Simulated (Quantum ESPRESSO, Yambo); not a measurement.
# Quasiparticle gap of SrHfN2 (R-3m) in Yambo, part 3 of 3

Aim: the G0W0 gap of SrHfN2 (R-3m) on LDA, step by step.

Quantum ESPRESSO 7.5 and Yambo 5.3.0; LDA and many-body steps on it, plane waves. Known limits of the many-body steps: not at the basis limit; no spin-orbit coupling.

So far. Step 3 (Bands along the symmetry lines): The gap is 0.237 eV, as in the run before at this level. Step 4 (Empty states on the mesh, 4×4×4 mesh, 76 bands): On this mesh the gap is 0.237 eV.

### 6. Screening and self-energy, 4×4×4 mesh, 76 bands, screening to 95.2 eV

Now the one-shot GW correction: screening in the RPA, then the self-energy of the levels asked for.

This step: G0W0 on LDA, plane waves, norm-conserving pseudopotentials.

gw1.in

```
HF_and_locXC
gw0
dyson
ppa
em1d
rim_cut
RandQpts= 1000000
RandGvec= 1 RL
EXXRLvcs= 72 Ry
VXCRLvcs= 288 Ry
Chimod= "HARTREE"
% BndsRnXp
 1 | 76 |
%
NGsBlkXp= 7 Ry
% LongDrXp
 1 | 1 | 1 |
%
% GbndRnge
 1 | 76 |
%
DysSolver= "n"
ExtendOut
PPAPntXp= 27.21138 eV
% QPkrange
 1 | 13 | 9 | 22 |
%
```

On the command line:

```bash
$ OMP_NUM_THREADS=1 mpirun -n 4 yambo -F gw1.in -J gw1 -C gw1 > gw1.log
```

The log of the run:

```text
 Yambo, version 5.3.0

 [02] CORE Variables Setup
 =========================

  [... cell, symmetries and grids as in the set-up ...]

  [02.05] Energies & Occupations
  ==============================

  [X] === General ===
  [X] Electronic Temperature                        :  0.000000  0.000000 [eV K]
  [X] Bosonic    Temperature                        :  0.000000  0.000000 [eV K]
  [X] Finite Temperature mode                       : no
  [X] El. density                                   :  0.55375E+24 [cm-3]
  [X] Fermi Level                                   :  11.97338 [eV]

  [X] === Gaps and Widths ===
  [X] Conduction Band Min                           :  0.236695 [eV]
  [X] Valence Band Max                              :  0.000000 [eV]
  [X] Filled Bands                                  :  16
  [X] Empty Bands                                   :   17   76
  [X] Direct Gap                                    :  0.803255 [eV]
  [X] Direct Gap localized at k                     :   7
  [X] Indirect Gap                                  :  0.236695 [eV]
  [X] Indirect Gap between kpts                     :   1   7
  [X] Last valence band width                       :  1.289801 [eV]
  [X] 1st conduction band width                     :  3.029128 [eV]

 [03] Transferred momenta grid and indexing
 ==========================================

 IBZ Q-points                                      :  13
 BZ  Q-points                                      :   64

 K/Q-points units:
 rlu = crystal or reduced units; cc = cartesian coordinates; iku = interal k-units

 Q [ 1]         [rlu]:  0.000000  0.000000  0.000000
 Q [ 2]         [rlu]: -0.83244E-16 -0.69366E-16  0.25000
 Q [ 3]         [rlu]:  0.19121E-15  0.16345E-15 -0.50000
 Q [ 4]         [rlu]:  0.34292E-16  0.25000      0.25000
 Q [ 5]         [rlu]:  0.90241E-16  0.25000      0.50000
 Q [ 6]         [rlu]:  0.13272E-15  0.25000     -0.25000
 Q [ 7]         [rlu]: -0.68584E-16 -0.50000     -0.50000
 Q [ 8]         [rlu]:  0.250000  0.250000  0.250000
 Q [ 9]         [rlu]:  0.250000  0.250000  0.500000
 Q [10]         [rlu]:  0.250000  0.250000 -0.250000
 Q [11]         [rlu]:  0.250000  0.500000  0.500000
 Q [12]         [rlu]:  0.250000  0.500000  0.750000
 Q [13]         [rlu]: -0.500000 -0.500000 -0.500000

 [04] Coloumb potential Random Integration (RIM)
 ===============================================

  [04.01] RIM initialization
  ==========================

  * Diagonal components only detected *

  8 x (sBL volume)        :  0.079510 [a.u.]
  sBZ random points       :  1000000
  Points outside the sBZ  :   7994633
  RL volume               :  0.636078 [a.u.]
  Integrated volume       :  0.636505 [a.u.]

  [04.02] RIM integrals
  =====================

  Gamma point sphere radius             :  0.077999 [a.u.]
  Points outside the sphere             :   802599
  [Int_sBZ(q=0) 1/q^2]*(Vol_sBZ)^(-1/3) =:  7.383401
                                 should be <:  7.795600

  Summary of Coulomb integrals for non-metallic bands |Q|[au] RIM/Bare

  Q [1] 0.100000E-4 0.947124 * Q [8] 0.140362 0.747305
  Q [13] 0.280725 0.921186 * Q [2] 0.289742 1.126610
  Q [4] 0.300862 1.102330 * Q [9] 0.341740 1.043804
  Q [11] 0.369443 1.024705 * Q [6] 0.495262 1.042851
  Q [5] 0.514768 1.034680 * Q [12] 0.569290 1.019130
  Q [10] 0.573790 1.030983 * Q [3] 0.579485 1.029351
  Q [7] 0.601723 1.023733

 [05] Dipoles
 ============

  [05.01] Setup: observables and procedures
  =========================================

  [WARNING] [x,Vnl] slows the Dipoles computation. To neglect it rename the ns.kb_pp file

 [06] Dynamic Dielectric Matrix (PPA)
 ====================================

 [WR./gw1//ndb.pp]---------------------------------------------------------------
  Brillouin Zone Q/K grids (IBZ/BZ)                :   13   64   13   64
  RL vectors                                       :   5373 [WF]
  Coulomb cutoff potential                         : none
  Electronic Temperature                           :  0.000000 [K]
  Bosonic    Temperature                           :  0.000000 [K]
  PPA    diel. fun.  energies                      : Slater exchange(X)+Perdew & Wang(C)
  wavefunctions                                    : Slater exchange(X)+Perdew & Wang(C)
  Global Gauge                                     : length
  X matrix size                                    :  135
  X band range                                     :    1   76
  X e/h energy range                               : -1.000000 -1.000000 [eV]
  X Time ordering                                  : R
  X Hxc Kernel                                     : HARTREE
  X Drude frequency                                :  0.000000  0.000000
  X poles                                          :  100.0000 [o/o]
  RL vectors in the sum                            :   5373
  [r,Vnl] included                                 : yes
  Field direction                                  :  0.577350E-5  0.577350E-5  0.577350E-5
  BZ energy Double Grid                            : no
  BZ energy DbGd points                            : 0
  BZ Q point size factor                           : -1.000000
  X Optical Averaged directions                    : none

 [07] Local Exchange-Correlation + Non-Local Fock
 ================================================

 [VXC] Plane waves :   32149
 [EXS] Plane waves :   4021

 QP @ state[ 1 ] K range:   1  13
 QP @ state[ 1 ] b range:   9  22

 [xc] Functional : Slater exchange(X)+Perdew & Wang(C)
 [xc] LIBXC used to calculate xc functional
  PP Number of Atomic Species                      :  3
  NLCC RL compoments                               :   32149
  PP Number of Atomic Species                      :  3
  NLCC RL compoments                               :   32149

 [xc] E_xc :  -15.33638 [Ha]
      E_xc :  -30.67276 [Ry]

  Local XC kind (lXC) : Slater exchange(X)+Perdew & Wang(C)
  Non-Local XC kind (nlXC) : Hartree-Fock

  Corrections @ K [1] :  [eV]
 <9|nlXC|9> = -25.05524 -0.62361E-17 <9|lXC|9> = -15.67791  0.000000
 <10|nlXC|10> = -25.84669 -0.38936E-17 <10|lXC|10> = -17.49966  0.000000
 <11|nlXC|11> = -17.85444  0.13600E-16 <11|lXC|11> = -13.61199 -0.94408E-16
 <12|nlXC|12> = -19.31666  0.53464E-17 <12|lXC|12> = -15.51918 -0.14161E-15
 <13|nlXC|13> = -19.31662  0.15926E-16 <13|lXC|13> = -15.51918 -0.18882E-15
 <14|nlXC|14> = -19.41696  0.60940E-17 <14|lXC|14> = -16.48820 -0.75527E-15
 <15|nlXC|15> = -19.89223  0.29645E-17 <15|lXC|15> = -16.82228 -0.75527E-15
 <16|nlXC|16> = -19.89243 -0.16843E-16 <16|lXC|16> = -16.82228 -0.18882E-15
 <17|nlXC|17> = -6.157579 -0.14082E-17 <17|lXC|17> = -11.52841  0.000000
 <18|nlXC|18> = -7.618264 -0.16847E-17 <18|lXC|18> = -13.59095  0.37763E-15
[...]
Corrections @ K [2] :  [eV]
[...]
Corrections @ K [3] :  [eV]
[...]
Corrections @ K [4] :  [eV]
[...]
Corrections @ K [5] :  [eV]
[...]
[... 7 further k-points ...]
  Corrections @ K [13] :  [eV]
[...]
<18|nlXC|18> = -7.992437 -0.13238E-17 <18|lXC|18> = -14.21211  0.94408E-16
 <19|nlXC|19> = -7.992480  0.28207E-17 <19|lXC|19> = -14.21212  0.56645E-15
 <20|nlXC|20> = -7.575617 -0.11197E-17 <20|lXC|20> = -13.33376 -0.18882E-15
 <21|nlXC|21> = -6.209377 -0.10572E-17 <21|lXC|21> = -12.33890  0.000000
 <22|nlXC|22> = -6.209036  0.48956E-18 <22|lXC|22> = -12.33890  0.37763E-15

  [07.01] Hartree-Fock occupations report
  =======================================

  [Hartree-Fock] === General ===
  [Hartree-Fock] Electronic Temperature             :  0.000000  0.000000 [eV K]
  [Hartree-Fock] Bosonic    Temperature             :  0.000000  0.000000 [eV K]
  [Hartree-Fock] Finite Temperature mode            : no
  [Hartree-Fock] El. density                        :  0.55375E+24 [cm-3]
  [Hartree-Fock] Fermi Level                        :  11.97338 [eV]

  [Hartree-Fock] === Gaps and Widths ===
  [Hartree-Fock] Conduction Band Min                :  4.740963 [eV]
  [Hartree-Fock] Valence Band Max                   : -3.070150 [eV]
  [Hartree-Fock] Filled Bands                       :  16
  [Hartree-Fock] Empty Bands                        :   17   76
  [Hartree-Fock] Direct Gap                         :  8.425764 [eV]
  [Hartree-Fock] Direct Gap localized at k          :   7
  [Hartree-Fock] Indirect Gap                       :  7.811113 [eV]
  [Hartree-Fock] Indirect Gap between kpts          :   1   7
  [Hartree-Fock] Last valence band width            :  1.615464 [eV]
  [Hartree-Fock] 1st conduction band width          :  4.157513 [eV]

 [08] Dyson equation: Newton solver
 ==================================

  [08.01] G0W0 (W PPA)
  ====================

  [  GW  ] Bands range     :    1   76
  [GW/PPA] G damping       :  0.100000 [eV]

  QP @ state[ 1 ] K range:   1  13
  QP @ state[ 1 ] b range:   9  22

   Sc/G bands                                       :    1   76
   Sc/G damping                                     :  0.100000 ev
   Sc bands terminator                              : no
   Sx RL components                                 :   4021

   QP @ state[ 1 ] K range                          :   1  13
   QP @ state[ 1 ] b range                          :   9  22
   GF energies kind                                 : Slater exchange(X)+Perdew & Wang(C)
   GF WF`s kind                                     : Slater exchange(X)+Perdew & Wang(C)
   Xs energies kind                                 : Slater exchange(X)+Perdew & Wang(C)
   Xs WF`s kind                                     : Slater exchange(X)+Perdew & Wang(C)

 [11] Game Over & Game summary
```

Numbers from this step:

```
G0W0 gap on the mesh                         : 0.8007 eV
starting gap on the mesh                     : 0.2367 eV
k of the valence top                         : 0, 0, 0
k of the conduction bottom                   : 0, -0.5, -0.5
least direct G0W0 gap on the computed points : 1.442 eV
Z at the valence top                         : 0.7814
Z at the conduction bottom                   : 0.8239
```

The gap on the mesh goes from 0.24 eV to 0.80 eV, a correction of +0.56 eV.

Limits: finite bands, cutoff and mesh; model gap, bands may invert with spin-orbit coupling; no spin-orbit coupling. v1 is the top filled band, c1 the lowest empty one. The levels before and after the correction (eV, zero at the valence-band top of each column):

```csv
,conduction bottom,valence top
Kohn-Sham,0.24,0.00
G0W0,0.80,0.00
```

```csv
,level,energy (eV)
Kohn-Sham,Γ v3,-0.200
Kohn-Sham,Γ v2-v1,0.000
Kohn-Sham,Γ c1,2.269
Kohn-Sham,Γ c2-c3,2.960
Kohn-Sham,(0 -0.5 -0.5) v3,-2.036
Kohn-Sham,(0 -0.5 -0.5) v2,-0.697
Kohn-Sham,(0 -0.5 -0.5) v1,-0.567
Kohn-Sham,(0 -0.5 -0.5) c1,0.237
Kohn-Sham,(0 -0.5 -0.5) c2,4.810
Kohn-Sham,(0 -0.5 -0.5) c3,5.299
G0W0,Γ v3,-0.213
G0W0,Γ v2-v1,0.000
G0W0,Γ c1,2.974
G0W0,Γ c2-c3,3.976
G0W0,(0 -0.5 -0.5) v3,-2.379
G0W0,(0 -0.5 -0.5) v2,-0.812
G0W0,(0 -0.5 -0.5) v1,-0.641
G0W0,(0 -0.5 -0.5) c1,0.801
G0W0,(0 -0.5 -0.5) c2,5.913
G0W0,(0 -0.5 -0.5) c3,6.485
```

### 7. Where the time went

Times are wall times on the hardware named with each run, good to a factor of about two.

```csv
step,time,memory (GiB)
ground state,52 s,0.39
bands along the symmetry lines,14 s,0.28
empty states on the mesh,13 s,0.35
```

### 8. Summary of results

- LDA gap: 0.24 eV, indirect
- G0W0 gap on the mesh: 0.80 eV
- GW settings: 4×4×4 mesh, 76 bands, screening to 95.2 eV, Godby-Needs plasmon pole
- known limits: not at the basis limit; no spin-orbit coupling

**Reading.** G0W0 moves the gap on the mesh from 0.24 eV to 0.80 eV (+0.56 eV), with Z of 0.78 and 0.82 at the edges. The dearest step here is «screening and self-energy». Bands and cutoff are finite, so the gap is not at the basis limit. The miss can reach some tenths of an eV and take either sign; the mesh is an error of its own. The many-body steps are scalar-relativistic: spin-orbit coupling is not in them.

[Paths, hosts, dates, memory and timing lines, banners, echoed tables and standing remarks are left out of the program output.]

[Logs are printed without paths, hosts, clocks, repeated set-up lines and the standing remarks that a program may print on its own settings, such as how far it seeks lower states.]

[Runs of the session that timed out or met a known fault of the program may be left out.]

[Hosts, paths, dates, database ids (printed as entryN), source tags and the programs' standing remarks are cut or masked in the printed files.]
